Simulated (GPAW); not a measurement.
# Core-hole calculation of the S K edge in HfS2 (P-3m1), part 2 of 3

Aim: the near-edge shape at the S K edge of HfS2 (P-3m1), and what the core hole does to it.

GPAW 26.7.0; X-ray absorption from dipole matrix elements to empty bands, plane-wave PAW LDA.

So far. Step 2 (The field without a hole): The mesh shows a gap of 1.03 eV, so the hole is first treated in a charged cell, without the excited electron. Step 3 (Spectrum without a core hole, S atom 2): Main maxima below 24 eV (height): 2.3 eV (1.08), 4.5 eV (1.35), 6.5 eV (1.46), 9.6 eV (1.61) and 17.5 eV (0.92). A K edge sees empty p states; the first features are S p mixed into the empty d states of the Hf neighbours, and the broad ones above probably into the cations' higher empty bands.

## (5) Spectrum with FCH, S atom 2

The holes are 6.3 Å apart. In GPAW the data set carries the hole's charge, so charge=0 means a charged cell and charge=-1 a neutral one. The excited electron is left out and a uniform background balances the charge. After the field has converged, empty bands are computed with the density fixed and the dipole matrix elements are summed.

The input, xas.py:

```python
import numpy as np
from ase import Atoms
from ase.parallel import parprint, paropen
from gpaw import GPAW, PW, FermiDirac, Mixer, MixerDif, setup_paths
from gpaw.test import gen
setup_paths.insert(0, '.')
gen('S', name='fch1s', xcname='LDA', corehole=(1, 0, 1), write_xml=True)
from gpaw.mpi import world
world.barrier()

atoms = Atoms('Hf3S6',
    cell=[[0, -6.30408328, 0],
     [5.45949627, -3.15204164, 0],
     [-1.81983209, 3.15204164, 6.05556247]],
    scaled_positions=[[0, 0, 0],
     [0.33333333, 0.33333333, 0],
     [0.66666667, 0.66666667, 0],
     [0.74534932, 0.07868265, 0.23604795],
     [0.07868265, 0.41201598, 0.23604795],
     [0.41201598, 0.74534932, 0.23604795],
     [0.92131735, 0.58798402, 0.76395205],
     [0.25465068, 0.92131735, 0.76395205],
     [0.58798402, 0.25465068, 0.76395205]],
    pbc=True)
atoms.calc = calc = GPAW(legacy_gpaw=True, mode=PW(430, force_complex_dtype=True), xc='LDA', setups={3: 'fch1s'},
    kpts={'size': (4, 4, 4), 'gamma': True}, occupations=FermiDirac(0.02),
    charge=0, mixer=Mixer(0.1, 5, 50), maxiter=150,
    convergence={'density': 0.0001, 'eigenstates': 1e-6}, txt='scf.txt')
energy = atoms.get_potential_energy() + calc.get_reference_energy()
ef = calc.get_fermi_level()
out = dict(energy=energy, fermi=ef, forces=atoms.get_forces().tolist())
parprint(f'all-electron energy {energy:.4f} eV, Fermi level {ef:.4f} eV')
ev = np.array([[calc.get_eigenvalues(k, s) for k in range(len(calc.get_ibz_k_points()))] for s in range(calc.get_number_of_spins())])
out['homo'], out['lumo'], out['counts'] = ev[ev < ef].max(), ev[ev > ef].min(), sorted(set((ev < ef).sum((0, 2)).tolist()))
out['filled'] = (ev[:, 0] < ef).sum(1).tolist()

from ase.units import Ha
from gpaw.xas import dipole_matrix_elements
nb = int(calc.get_number_of_electrons() / 2) + 142
top, nb = nb, nb + 8 + nb // 12
nscf = calc.fixed_density(kpts={'size': (5, 5, 5), 'gamma': True}, nbands=nb,
    convergence={'bands': top, 'eigenstates': 5e-3}, maxiter=60, txt='nscf.txt')
cell = atoms.cell.array
ops = [cell.T @ U.T @ np.linalg.inv(cell.T) for U in nscf.wfs.kd.symmetry.op_scc]
filled = [36]  # bands filled in the ground state, by spin
E = np.arange(-6, 34, 0.1)
fwhm = np.interp(E, [4, 25], [0.9, 3.5])
Y, X, zero, highest = 0, 0, 1e9, 1e9
for spin in range(nscf.get_number_of_spins()):
    wfs = nscf.wfs
    mine = wfs.bd.get_slice()  # this rank's bands
    A = dipole_matrix_elements(wfs.setups[3])
    eps = np.zeros((wfs.kd.nibzkpts, nb))
    d = np.zeros((3, A.shape[1], wfs.kd.nibzkpts, nb), complex)
    for kpt in wfs.kpt_u:
        if kpt.s == spin and 3 in kpt.P_ani:
            eps[kpt.k, mine] = kpt.eps_n * Ha
            d[:, :, kpt.k, mine] = (kpt.weight * wfs.nspins / 2) ** 0.5 * np.inner(A, kpt.P_ani[3])
    world.sum(eps)
    world.sum(d)
    T = np.einsum('amkn,bmkn->abkn', d, d.conj()).real
    T = sum(np.einsum('ai,ijkn,bj->abkn', R, T, R) for R in ops) / len(ops)
    empty = np.ones_like(eps, bool) & (np.arange(nb) >= filled[spin])
    zero, highest = min(zero, eps[empty].min()), min(highest, eps[:, top - 1].min())
    lines = [(eps, T, empty)] if spin == 0 else lines + [(eps, T, empty)]
for eps, T, empty in lines:
    f = np.einsum('aakn->akn', T).reshape(3, -1)
    x = eps.ravel() - zero
    w = np.interp(x, E, fwhm) / 2.35482
    g = np.exp(-0.5 * ((E[:, None] - x) / w) ** 2) / (w * (2 * np.pi) ** 0.5)
    Y = Y + (f * empty.ravel()) @ g.T
    X = X + (f * ~empty.ravel()) @ g.T
out.update(E=E.round(2).tolist(), xas=Y.tolist(), xes=X.tolist(), zero=zero, valid=highest - zero, nk=len(eps), nb=nb)
for i in range(0, len(E), 10):
    parprint(f'{E[i]:7.2f}', *(f'{v:10.3e}' for v in Y[:, i]))
import json
with paropen('out.json', 'w') as f:
    json.dump(out, f)
```

On the command line:

```sh
$ OMP_NUM_THREADS=1 mpirun -n 4 gpaw python xas.py
```

Numbers of over 12 decimals in the logs are rounded to 6 here.

The log of the run:

```text
Input parameters:
  convergence: {density: 0.0001,
                eigenstates: 1e-06}
  kpts: {gamma: True,
         size: (4, 4, 4)}
  maxiter: 150
  mixer: {backend: pulay,
          beta: 0.1,
          method: separate,
          nmaxold: 5,
          weight: 50}
  mode: {ecut: 430.0,
         force_complex_dtype: True,
         name: pw}
  occupations: {fixmagmom: False,
                name: fermi-dirac,
                width: 0.02}
  setups: {3: fch1s}

Initialize ...

[... PAW data sets ...]

Reference energy: -1291386.459259  # eV

Spin-paired calculation

[... convergence settings ...]
Symmetries present (total): 1
  [... symmetry matrices ...]

64 k-points: 4 x 4 x 4 Monkhorst-Pack grid + [1/8,1/8,1/8]
36 k-points in the irreducible part of the Brillouin zone
       k-points in crystal coordinates                weights
   0:     0.00000000    0.00000000    0.00000000          1/64
   1:     0.00000000    0.00000000    0.25000000          2/64
   2:     0.00000000    0.00000000    0.50000000          1/64
   3:     0.00000000    0.25000000   -0.25000000          2/64
   4:     0.00000000    0.25000000    0.00000000          2/64
   5:     0.00000000    0.25000000    0.25000000          2/64
   6:     0.00000000    0.25000000    0.50000000          2/64
   7:     0.00000000    0.50000000    0.00000000          1/64
   8:     0.00000000    0.50000000    0.25000000          2/64
   9:     0.00000000    0.50000000    0.50000000          1/64
          ...
  35:     0.50000000    0.50000000    0.50000000          1/64

Wave functions: Plane wave expansion
  Cutoff energy: 430.000 eV
  Number of coefficients (min, max): 4203, 4263
  Pulay-stress correction: 0.000000 eV/Ang^3 (de/decut=0.000000)
  Using FFTW library
  Wavefunction extrapolation:
    Improved wavefunction reuse through dual PAW basis

Occupation numbers: Fermi-Dirac:
  width: 0.0200  # eV

Eigensolver
   Davidson(niter=2)

Densities:
  Coarse grid: 32*32*35 grid
  Fine grid: 64*64*70 grid
  Total Charge: 1.000000

Density mixing:
  Method: separate
  Backend: pulay
  Linear mixing parameter: 0.1
  old densities: 5
  Width of damping distribution: 1.1
  Damping of long wavelength oscillations: 50

[... Hamiltonian set-up ...]
Number of atoms: 9
Number of atomic orbitals: 63
Number of bands in calculation: 48
Number of valence electrons: 72
Bands to converge: occupied

... initialized

Initializing position-dependent things.

Density initialized from atomic densities
Creating initial wave functions:
  48 bands from LCAO basis set

          S        S

            S
               S

        S  Hf    S
             Hf

                Hf

Atomic positions and initial magnetic moments

Positions:
   0 Hf     0.000000    0.000000    0.000000    ( 0.0000,  0.0000,  0.0000)
   1 Hf     1.819832   -3.152042    0.000000    ( 0.0000,  0.0000,  0.0000)
   2 Hf     3.639664   -6.304083    0.000000    ( 0.0000,  0.0000,  0.0000)
   3 S      0.000000   -4.202722    1.429403    ( 0.0000,  0.0000,  0.0000)
   4 S      1.819832   -1.050681    1.429403    ( 0.0000,  0.0000,  0.0000)
   5 S      3.639664   -4.202722    1.429403    ( 0.0000,  0.0000,  0.0000)
   6 S      1.819832   -5.253403    4.626159    ( 0.0000,  0.0000,  0.0000)
   7 S      3.639664   -2.101361    4.626159    ( 0.0000,  0.0000,  0.0000)
   8 S     -0.000000   -2.101361    4.626159    ( 0.0000,  0.0000,  0.0000)

Unit cell:
           periodic     x           y           z      points  spacing
  1. axis:    yes    0.000000   -6.304083    0.000000    32     0.1634
  2. axis:    yes    5.459496   -3.152042    0.000000    32     0.1634
  3. axis:    yes   -1.819832    3.152042    6.055562    35     0.1730

  Lengths:   6.304083   6.304083   7.065196
  Angles:  116.496074 116.496074  60.000000

Effective grid spacing dv^(1/3) = 0.1798

iter:   1   -88.832394
iter:   2   -87.267455   -0.94  -1.07
iter:   3   -84.817241   -0.77  -1.13
iter:   4   -84.671125   -1.45  -1.36
iter:   5   -84.781898   -1.49  -1.48
iter:   6   -84.729311   -1.55  -1.77
iter:   7   -84.637589   -2.10  -1.95
iter:   8   -84.619925   -3.30  -2.19
iter:   9   -84.613579c  -2.73  -2.40
iter:  10   -84.610160c  -3.36  -2.62
iter:  11   -84.610105c  -4.47  -3.04
iter:  12   -84.609965c  -5.04  -3.19
iter:  13   -84.609925c  -5.16  -3.32
iter:  14   -84.609908c  -6.10c -3.40
iter:  15   -84.609894c  -6.50c -3.51
iter:  16   -84.609888c  -6.80c -3.74
iter:  17   -84.609884c  -6.41c -3.95
iter:  18   -84.609884c  -7.21c -4.19c

Converged after 18 iterations.

Dipole moment: (-0.468816, -0.025145, -0.309117) |e|*Ang

Energy contributions relative to reference atoms: (reference = -1291386.459259)

Kinetic:        +19.380331
Potential:      -48.902753
External:        +0.000000
XC:             -53.850005
Entropy (-ST):   -0.000000
Local:           -1.237457
SIC:             +0.000000
--------------------------
Free energy:    -84.609884
Extrapolated:   -84.609884

Showing only first 2 kpts
 Kpt  Band  Eigenvalues  Occupancy
  0    34      4.28219    2.00000
  0    35      4.32334    2.00000
  0    36      6.37512    0.00000
  0    37      6.37514    0.00000

  1    34      4.23083    2.00000
  1    35      4.26453    2.00000
  1    36      6.36095    0.00000
[...]
Fermi level: 5.06829

Gap: 1.247 eV
Transition (v -> c):
  (s=0, k=0, n=35, [0.00, 0.00, 0.00]) -> (s=0, k=35, n=36, [0.50, 0.50, 0.50])
Direct/indirect transitions are different
Direct gap: 1.509 eV
Transition at: (s=0, k=26, n=35, [0.50, 0.00, 0.00])

Forces in eV/Ang:
  0 Hf   -0.00402   -1.40622   -0.74575
  1 Hf    1.21983    0.69963   -0.74575
  2 Hf   -1.21581    0.70659   -0.74575
  3 S     0.00000   -0.00000    0.83884
  4 S    -0.00000   -0.00000   -0.13638
  5 S     0.00000   -0.00000   -0.14669
  6 S     0.06156    0.02143    0.56190
  7 S    -0.01222   -0.06403    0.56190
  8 S    -0.04934    0.04259    0.56190
Scalar-relativistic atomic LDA calculation for S (Sulfur, Z=16)
Core hole in 1s state (1s occupation: 1.0)
450 radial gridpoints.
|------------------------------------------------|
|------------------------------------------------|
[... the atom generator's iteration count ...]

Energy contributions:
-------------------------
Kinetic:     +307.027779
XC:           -20.036781
Potential:   -593.463960
-------------------------
Total:       -306.472962

state      eigenvalue         ekin         rmax
-----------------------------------------------
1s^1.0 :   -94.587655   125.271961        0.063
2s^2.0 :    -9.346963    20.537295        0.374
2p^6.0 :    -7.528664    20.376522        0.303
3s^2.0 :    -1.141348     3.532854        1.290
3p^4.0 :    -0.722112     2.839097        1.384
-----------------------------------------------
(units: Bohr and Hartree)

Generating PAW setup
Kinetic energy of the core from tauc = 289.375410
Cutoffs:
rc(s)=1.840
rc(p)=1.850
rc(d)=1.700
rc(vbar)=1.720
rc(comp)=1.430
rc(nct)=1.850

Kinetic energy of the core states: 288.605682
Charge: 1.0
Core electrons: 9.0
Valence electrons: 6.0
Pseudo-core charge: 0.024693
Shape function alpha=4.890
Pseudo-electron charge 6.344591
state    eigenvalue         norm
--------------------------------
3s(2) :    -1.141348     1.235204
*s    :    -0.141348
3p(4) :    -0.722112     0.962372
*p    :     0.277888
*d    :     0.000000
--------------------------------

Diagonalizing with gridspacing h=0.050

state   all-electron     PAW
-------------------------------
3s:      -1.141348    -1.142157
3p:      -0.722112    -0.722797
*d:                   -0.153507
*f:                   -0.016109
-------------------------------
all-electron energy -1291471.0691 eV, Fermi level 5.0683 eV
[...]
31.00  3.003e-06  3.003e-06  2.999e-06
  32.00  3.332e-06  3.332e-06  3.189e-06
  33.00  3.468e-06  3.468e-06  3.273e-06
```

Elapsed: 2.9 min, on 4 MPI ranks of Intel Xeon Platinum 8375C at 2.90GHz (Ice Lake), shared host; peak memory 0.65 GiB; 12 min of CPU time.

The S K spectrum, S atom 2, full core hole (charged cell) (energy from the lowest empty level; intensity scaled to a mean of 1 over the first 20 eV; polarised curves are means over the symmetry-equivalent atoms):

```
E (eV)  isotropic  ε ⊥ c  ε ∥ c
  -2.0       0.00   0.00   0.00
  -1.5       0.00   0.00   0.00
  -1.0       0.00   0.00   0.00
  -0.5       0.04   0.02   0.09
   0.0       0.23   0.13   0.42
   0.5       0.52   0.42   0.72
   1.0       0.70   0.68   0.74
   1.5       0.83   0.87   0.75
   2.0       1.08   1.06   1.12
   2.5       0.94   0.84   1.16
   3.0       0.48   0.45   0.55
   3.5       0.90   1.08   0.55
   4.0       1.95   2.40   1.04
   4.5       1.61   1.86   1.10
   5.0       1.13   1.00   1.39
   5.5       1.22   1.03   1.60
   6.0       1.38   1.33   1.49
   6.5       1.27   1.37   1.06
   7.0       1.04   1.17   0.79
   7.5       1.04   1.10   0.94
   8.0       1.27   1.27   1.27
   8.5       1.48   1.49   1.46
   9.0       1.57   1.61   1.48
   9.5       1.51   1.57   1.40
  10.0       1.35   1.39   1.27
  10.5       1.15   1.17   1.11
  11.0       0.96   0.97   0.95
  11.5       0.79   0.80   0.79
  12.0       0.68   0.68   0.67
  12.5       0.63   0.63   0.62
  13.0       0.64   0.64   0.62
  13.5       0.68   0.70   0.65
  14.0       0.74   0.77   0.69
  14.5       0.80   0.83   0.73
  15.0       0.84   0.87   0.80
  15.5       0.88   0.88   0.89
  16.0       0.91   0.86   0.99
  16.5       0.92   0.85   1.06
  17.0       0.92   0.84   1.10
  17.5       0.92   0.84   1.08
  18.0       0.91   0.85   1.03
  18.5       0.90   0.87   0.97
  19.0       0.90   0.89   0.91
  19.5       0.89   0.91   0.86
  20.0       0.88   0.91   0.83
  20.5       0.87   0.90   0.81
  21.0       0.85   0.87   0.81
  21.5       0.82   0.83   0.82
  22.0       0.80   0.79   0.82
  22.5       0.78   0.75   0.82
  23.0       0.76   0.74   0.81
  23.5       0.75   0.73   0.79
  24.0       0.75   0.74   0.76
  24.5       0.75   0.76   0.75
  25.0       0.76   0.78   0.74
  25.5       0.77   0.79   0.74
  26.0       0.79   0.81   0.75
  26.5       0.80   0.82   0.78
  27.0       0.82   0.83   0.81
  27.5       0.84   0.84   0.84
  28.0       0.86   0.85   0.88
  28.5       0.89   0.87   0.92
  29.0       0.93   0.91   0.97
  29.5       0.99   0.96   1.03
  30.0       1.05   1.03   1.08
  30.5       1.12   1.11   1.14
  31.0       1.19   1.19   1.19
  31.5       1.25   1.26   1.23
  32.0       1.30   1.32   1.26
```

Main maxima below 24 eV (height): 2.1 eV (1.10), 4.1 eV (2.00), 6.1 eV (1.39), 9.1 eV (1.57) and 16.9 eV (0.92). 

The hole costs E(hole) − E(ground) = 2467.59 eV, and the lowest empty level of the hole cell on the spectrum's mesh lies at 5.62 eV, which puts the zero at 2473.22 eV. One term is added: -16.82 eV, since the hole is spin-paired here and a spin-polarised one costs that much less in the free atom (computed apart). The photon energy is then 2456.40 eV. The functional and the charged cell's background leave an error in such absolute values: in the free atom LDA prices this hole 9.1 eV below PBE (computed apart), and PBE is itself good to a few eV.

## (6) Cell without a hole, the energy reference

The cell and mesh change for the next run, so it gets a reference energy of its own.

The input, scf.py:

```python
import numpy as np
from ase import Atoms
from ase.parallel import parprint, paropen
from gpaw import GPAW, PW, FermiDirac, Mixer, MixerDif, setup_paths
from gpaw.test import gen
setup_paths.insert(0, '.')
gen('S', name='nch1s', xcname='LDA', corehole=(1, 0, 0), write_xml=True)
from gpaw.mpi import world
world.barrier()

atoms = Atoms('HfS2',
    cell=[[1.81983209, -3.15204164, 0],
     [-1.81983209, -3.15204164, 0],
     [0, 0, -6.05556247]],
    scaled_positions=[[0, 0, 0],
     [0.66666667, 0.66666667, 0.76395205],
     [0.33333333, 0.33333333, 0.23604795]],
    pbc=True)
atoms.calc = calc = GPAW(legacy_gpaw=True, mode=PW(430, force_complex_dtype=True), xc='LDA', setups={1: 'nch1s'},
    kpts={'size': (6, 6, 3), 'gamma': True}, occupations=FermiDirac(0.02),
    charge=0, mixer=Mixer(0.1, 5, 50), maxiter=150,
    convergence={'density': 0.0001, 'eigenstates': 1e-6}, txt='scf.txt')
energy = atoms.get_potential_energy() + calc.get_reference_energy()
ef = calc.get_fermi_level()
out = dict(energy=energy, fermi=ef, forces=atoms.get_forces().tolist())
parprint(f'all-electron energy {energy:.4f} eV, Fermi level {ef:.4f} eV')
ev = np.array([[calc.get_eigenvalues(k, s) for k in range(len(calc.get_ibz_k_points()))] for s in range(calc.get_number_of_spins())])
out['homo'], out['lumo'], out['counts'] = ev[ev < ef].max(), ev[ev > ef].min(), sorted(set((ev < ef).sum((0, 2)).tolist()))
out['filled'] = (ev[:, 0] < ef).sum(1).tolist()
import json
with paropen('out.json', 'w') as f:
    json.dump(out, f)
```

On the command line:

```sh
$ OMP_NUM_THREADS=1 mpirun -n 4 gpaw python scf.py
```

The log of the run:

```text
Input parameters:
  convergence: {density: 0.0001,
                eigenstates: 1e-06}
  kpts: {gamma: True,
         size: (6, 6, 3)}
  maxiter: 150
  mixer: {backend: pulay,
          beta: 0.1,
          method: separate,
          nmaxold: 5,
          weight: 50}
  mode: {ecut: 430.0,
         force_complex_dtype: True,
         name: pw}
  occupations: {fixmagmom: False,
                name: fermi-dirac,
[...]
3s(2) :    -0.634959     1.191395
*s    :     0.365041
3p(4) :    -0.261139     0.997058
*p    :     0.738861
*d    :     0.000000
--------------------------------

Diagonalizing with gridspacing h=0.050

state   all-electron     PAW
-------------------------------
3s:      -0.634959    -0.635587
3p:      -0.261139    -0.261554
*d:                    0.043150
*f:                    0.074695
-------------------------------
all-electron energy -431312.8750 eV, Fermi level 5.0933 eV
[key lines of the parts left out:]
Converged after 15 iterations.
Dipole moment: (0.000000, -0.000000, 0.000000) |e|*Ang
Free energy:    -22.378664
Fermi level: 5.09331
```

It took 5.6 s on 4 MPI ranks; peak memory 0.18 GiB.

(Part 2 of 3 ends here.)

[Banner, clock and machine lines of the logs are left out without a mark of their own.]

[Logs are printed without paths, hosts, clocks, repeated set-up lines and the standing remarks that a program may print on its own settings, such as how far it seeks lower states.]

[Hosts, paths, dates, database ids (printed as entryN), source tags and the programs' standing remarks are cut or masked in the printed files.]

[Lists of maxima count a maximum above −3 eV only where it reaches 4 % of the highest in the window and stands out from its surroundings by 2 % of it (1.5 % where it reaches 55 %); shoulders and weaker maxima are passed over, and of the rest the first, up to two pre-edge ones and the few strongest are named.]
